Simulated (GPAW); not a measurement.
AlP (F-43m): refractive index against wavelength

The refractive index of AlP (F-43m) below the direct gap (3.34 eV on the mesh) is read from one computed spectrum, n = √(Re ε).

Symmetry: F-43m, No. 216, cubic system. The conventional cell has a = 5.451 Å, b = 5.451 Å, c = 5.451 Å, α = 90.00°, β = 90.00°, γ = 90.00°. P on site c has 4 Al at 2.36 Å as nearest neighbours. Al on site a has 4 P at 2.36 Å as nearest neighbours.

Method: GPAW 26.7.0, PBE, RPA, k-mesh 11×11×11, local fields up to 50 eV, Lorentzian half width 0.12 eV.

Launch of the response step: `OMP_NUM_THREADS=1 python df.py`. The run took 49 s, its band step included, on 1 thread of Arm Neoverse V1, on a shared host.

| wavelength (nm) | photon energy E (eV) | n |
| --- | --- | --- |
| 1550 | 0.800 | 2.7938 |
| 1310 | 0.946 | 2.8071 |
| 1064 | 1.165 | 2.8318 |
| 850 | 1.459 | 2.8751 |
| 700 | 1.771 | 2.9368 |
| 633 | 1.959 | ? |
| 532 | 2.331 | 3.1029 |

In the single-oscillator model n² − 1 = E₀E_d/(E₀² − E²), so 1/(n² − 1) = E₀/E_d − E²/(E₀E_d) is linear in E².

Working, on the rows shown:

| x = E² (eV²) | y = 1/(n² − 1) |
| --- | --- |
| 0.639837 | 0.146944 |
| 0.895757 | 0.145353 |
| 1.35784 | 0.142469 |
| 2.12762 | 0.137624 |
| 3.13716 | 0.131151 |
| 5.43137 | 0.115902 |

Means: x̄ = 2.2649, ȳ = 0.13657. Σ(x − x̄)(y − ȳ) = -0.1045, Σ(x − x̄)² = 16.14. Slope = -0.1045 / 16.14 = -0.006476; intercept = ȳ − slope · x̄ = 0.15124. Turned back into n, the line misses the rows shown by at most 0.0022.

Q: Predict the last column of the withheld row from the fit.

A: At x = 3.8364 the line gives y = 0.1264, that is 2.9852. The run gave 2.9832, so the interpolation is off by 0.002, 0.7 % of the range in the table.

Refitted with all rows, the slope is -0.006462 and the intercept 0.15123. These give E₀ = √(intercept/−slope) = 4.84 eV and E_d = E₀/intercept = 32.0 eV; E₀ is 1.4 times the direct gap. The electronic limit at long wavelengths, without lattice vibrations, is n = √(1 + 1/intercept) = 2.759. The cell comes from an older database entry, whose edges can be off by a per cent or so. Excitons are left out; PBE gaps are as a rule too small. The values come from a sum over the points of one k-mesh and carry its error, which grows as the direct gap shrinks.
